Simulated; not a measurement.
# The valence band of LaAuSb as photoemission sees it, part 2 of 2

What would valence photoemission of LaAuSb look like, and what sets its shape?

DFT, PBE, plane-wave PAW, default files, scalar-relativistic (the session's first sound run).

So far. Step 2 (The base run): At this lattice the functional leaves a pressure of 3.2 GPa, which widens the bands against the functional's own equilibrium. At the Fermi level the DOS is 0.18 states/eV a cell, a small value.

**5. With LDA (continued)**

The electronic bands at the labelled points (eV, zero at the Fermi level; # counts the bands kept):

```tsv
point	#35	#36	#37	#38	#39	#40	#41	#42
Γ	-0.57	-0.25	-0.25	-0.19	-0.19	0.52	0.56	0.56
halfway	-1.39	-1.29	-0.77	-0.35	0.44	0.66	0.72	0.84
M	-1.52	-1.51	-1.24	-0.32	0.17	0.75	0.80	0.96
halfway	-1.78	-1.58	-1.04	-0.58	0.61	0.89	1.03	1.06
K	-1.83	-1.75	-0.89	-0.89	0.95	1.05	1.05	1.08
halfway	-1.34	-1.28	-0.78	-0.47	0.47	0.48	0.96	1.01
Γ	-0.57	-0.25	-0.25	-0.19	-0.19	0.52	0.56	0.56
halfway	-0.53	-0.31	-0.29	-0.29	-0.15	0.36	0.63	0.63
A	-0.49	-0.49	-0.43	-0.43	0.08	0.08	0.75	0.75
halfway	-1.42	-1.42	-0.45	-0.45	0.35	0.35	0.95	0.95
L	-1.73	-1.73	-0.80	-0.80	0.38	0.38	1.11	1.11
halfway	-1.71	-1.71	-0.78	-0.78	0.68	0.68	1.03	1.03
H	-1.89	-1.89	-0.88	-0.88	1.01	1.01	1.02	1.02
halfway	-1.29	-1.29	-0.56	-0.56	0.65	0.65	0.73	0.73
A	-0.49	-0.49	-0.43	-0.43	0.08	0.08	0.75	0.75
jump to L	-1.73	-1.73	-0.80	-0.80	0.38	0.38	1.11	1.11
halfway	-1.62	-1.57	-1.09	-0.49	0.23	0.61	0.90	1.09
M	-1.52	-1.51	-1.24	-0.32	0.17	0.75	0.80	0.96
jump to H	-1.89	-1.89	-0.88	-0.88	1.01	1.01	1.02	1.02
halfway	-1.85	-1.83	-0.89	-0.89	0.97	1.03	1.03	1.06
K	-1.83	-1.75	-0.89	-0.89	0.95	1.05	1.05	1.08
```

Of the projections kept (Au s, Au d, La s, La d, La f, Sb s, Sb p, not projected), the largest for each band there; the rest of the weight can lie on other orbitals:

```tsv
point	#35	#36	#37	#38	#39	#40	#41	#42
Γ	La d 0.61	La d 0.30	La d 0.37	Sb p 0.54	Sb p 0.54	Sb s 0.32	La d 0.83	La d 0.83
M	Sb p 0.63	Sb p 0.74	La d 0.45	La d 0.44	La d 0.63	La f 0.23	La d 0.78	La f 0.64
K	Sb p 0.54	Sb p 0.75	La d 0.53	La d 0.53	La f 0.57	La d 0.40	La d 0.40	La f 0.76
Γ	La d 0.61	La d 0.30	La d 0.37	Sb p 0.54	Sb p 0.54	Sb s 0.32	La d 0.83	La d 0.83
A	Sb p 0.46	Sb p 0.46	La d 0.54	La d 0.54	Au s 0.22	Au s 0.22	La d 0.72	La d 0.72
L	Sb p 0.67	Sb p 0.67	La d 0.44	La d 0.44	La d 0.64	La d 0.64	La f 0.60	La f 0.60
```

The DOS has structure finer than the step of the table below, so its rows give means over 2 eV, whole bins alone (the curve runs from -30.0 to 1.52 eV). Peaks (eV: height): total -28.8: 240, -17.1: 52.5, -16.5: 55.2, 1.3: 69.2; Au 5d -5.5: 23.8, -5.3: 27.2, -5.1: 30.3, -4.6: 29.4; Sb 5p -5.9: 4.76, -5.7: 6.58, -3.9: 1.89, -1.7: 8.81; La 5d -9.9: 2.38, -2.0: 3.50, -0.9: 3.51, 1.0: 6.89; Sb 5s -9.9: 13.6.

* holds the states left over by the projection beside any projected weight of its own, shared among the starred shells. DOS against E, zero at the Fermi level; means over each step; 7 of 12 lines; values in states/eV/cell:

```tsv
E (eV)	total	Au 5d	Sb 5p	La 5d	Sb 5s	Au 6s	La 4f
-28	20.0	0.00654	2.6e-4	0.00961	6.9e-5	0.00378	8.3e-4
-26	0	0	0	0	0	0	0
-24	0	0	0	0	0	0	0
-22	0	0	0	0	0	0	0
-20	0	0	0	0	0	0	0
-18	2.99	0.00361	0.0702	0.0106	0.0365	0.0152	2.5e-4
-16	9.01	0.0609	0.116	0.0234	0.0246	0.0752	7.1e-4
-14	0	0	0	0	0	0	0
-12	0	0	0	0	0	0	0
-10	4.00	0.289	0.0174	0.363	2.65	0.257	0.0118
-8	0	0	0	0	0	0	0
-6	12.6	8.93	1.71	0.696	0.0443	0.804	0.0512
-4	11.2	8.68	0.817	0.612	0.299	0.381	0.0589
-2	8.03	1.02	4.07	1.84	0.0881	0.228	0.203
0	5.97	0.327	0.774	2.73	0.118	0.307	1.26
```

Side by side:

```tsv
quantity	this run	base run	difference
DOS at the Fermi level (states/eV/cell)	0.1772	0.1846	-0.00740
```

**6. Other settings**

This step: DFT, PBE, plane-wave PAW, default files, scalar-relativistic; changed: hamiltonian.dispersion = "d3bjatm", basis.ecutwfc = "300 eV".

Other settings are tried.

File input.yaml:

```yaml
crystal:
  lattice:
    - [4.63839, 0.0, 0.0]
    - [-2.319195, 4.0169635727, 0.0]
    - [0.0, 0.0, 16.83143]
  atoms:
    - { symbol: Au, position: [0.6666666667, 0.3333333333, 0.34258] }
    - { symbol: Au, position: [0.3333333333, 0.6666666667, 0.84258] }
    - { symbol: Au, position: [0.6666666667, 0.3333333333, 0.15742] }
    - { symbol: Au, position: [0.3333333333, 0.6666666667, 0.65742] }
    - { symbol: La, position: [0.0, 0.0, 0.75] }
    - { symbol: La, position: [0.0, 0.0, 0.25] }
    - { symbol: La, position: [0.0, 0.0, 0.5] }
    - { symbol: La, position: [0.0, 0.0, 0.0] }
    - { symbol: Sb, position: [0.6666666667, 0.3333333333, 0.8872] }
    - { symbol: Sb, position: [0.3333333333, 0.6666666667, 0.3872] }
    - { symbol: Sb, position: [0.6666666667, 0.3333333333, 0.6128] }
    - { symbol: Sb, position: [0.3333333333, 0.6666666667, 0.1128] }
kpoints:
  mp_grid: { grid: [12, 12, 2] }
scf:
  occupations: { method: fermi_dirac, width: 0.05 }
  n_extra_bands: 28
hamiltonian:
  xc: pbe
  pseudopotentials: { kind: paw }
  dispersion: d3bjatm
output:
  forces: true
  stress: true
  dos:
    projected: true
    de: 0.05
    e_range: [-30, 12]
    nscf_kmesh: { grid: [12, 12, 4] }
basis:
  ecutwfc: "300 eV"
```

Run with:

```
$ dft run input.yaml --threads 4 --pin off --max-ram 8192MiB --backend cpu --events-out ev --progress --plain --runs-dir out
```

The job ended after 85 s (4 threads of Arm Neoverse N1, shared host; peak memory 1.2 GiB; 4.8 min of CPU time).

Residual by cycle:

cycle, log10 residual and a bar from the least value:
```
        1       -1.7 ##############################
        2       -2.4 ##########################
        3       -3.6 ###################
        4       -4.3 ################
        5       -5.2 ###########
        6       -6.1 ######
        7       -7.2
```

The run finished with changed settings (hamiltonian.dispersion = "d3bjatm" and basis.ecutwfc = "300 eV"); it serves as a test.

The two runs compared:

```tsv
quantity	this run	sound run	difference
smearing term TS (eV)	0.0051989	0.0051903	8.6e-6
Fermi energy (eV)	13.946	13.943	0.00323
gap by band count (eV)	-0.089235	-0.093412	0.00418
pressure (GPa)	0.51349	3.2480	-2.73
share of occupied states in no projected shell (of the occupied states in the window)	0.0057	0.0058	-1.0e-4
```

One result that differs is the pressure, 0.513 GPa against 3.25 GPa.

**7. What came out**

```
least gap on the mesh and the path                           : under 0.05 eV or none
strongest listed peak within 13 eV of the zero, at 1486.7 eV : 5.1 eV binding, mostly Au 5d
strongest listed peak within 13 eV of the zero, at 21.2 eV   : 5.1 eV binding, mostly Au 5d
Au 5d centre of the filled part                              : -4.90 eV (9.6 states an atom)
PBE (4.4 min on 4 threads)                                   : no clear gap, highest Al Kα peak within 13 eV at 5.1 eV (Au 5d)
+U (5.4 min on 4 threads)                                    : no clear gap, highest Al Kα peak within 13 eV at 5.2 eV (Au 5d)
LDA (4.4 min on 4 threads)                                   : no clear gap, highest Al Kα peak within 13 eV at 5.1 eV (Au 5d)
```

**Reading.** LaAuSb is without a gap at the base level, and its valence spectrum changes with photon energy as the shells' cross sections do. At 21.2 eV the valence spectrum has its highest listed peaks within 10.8 eV at 1.9 eV (mixed, La 5d leading) and 5.1 eV (Au 5d). At 1486.7 eV the valence spectrum has its highest listed peak within 13 eV at 5.1 eV (Au 5d), and the deeper Sb 4d line at 28.9 eV is higher still (without the spin–orbit splitting that a measurement shows). The shell named is the one with most of the intensity, cross sections included, not always the one with most states there. At 21.2 eV the area is led by Au 5d (74 %), at 8047.8 eV by Au 5d (42 %). Kohn–Sham levels aren't quasiparticle energies, so peak positions are approximate. Semilocal functionals underbind filled localised shells, so the Au 5d and Sb 4d peak should lie deeper in a measurement, and spin–orbit coupling splits d and f lines of heavy atoms. Each run has its own recipe for the spectra (widths, photon energies, in some runs the light), so peak heights and places can differ between runs for that reason too. Spin–orbit coupling is left out, which matters for the heavy atoms here.

[Logs are printed without paths, hosts, clocks, repeated set-up lines and the standing remarks that a program may print on its own settings, such as how far it seeks lower states.]

[Hosts, paths, dates, database ids (printed as entryN), source tags and the programs' standing remarks are cut or masked in the printed files.]

[Maps of the electrostatic potential energy from the program leave out the sawtooth potential of an applied field or a dipole correction, so their vacuum need not be flat; work functions include it.]

[Peak lists hold at most the 14 tallest peaks of each spectrum; further lines can be left out.]
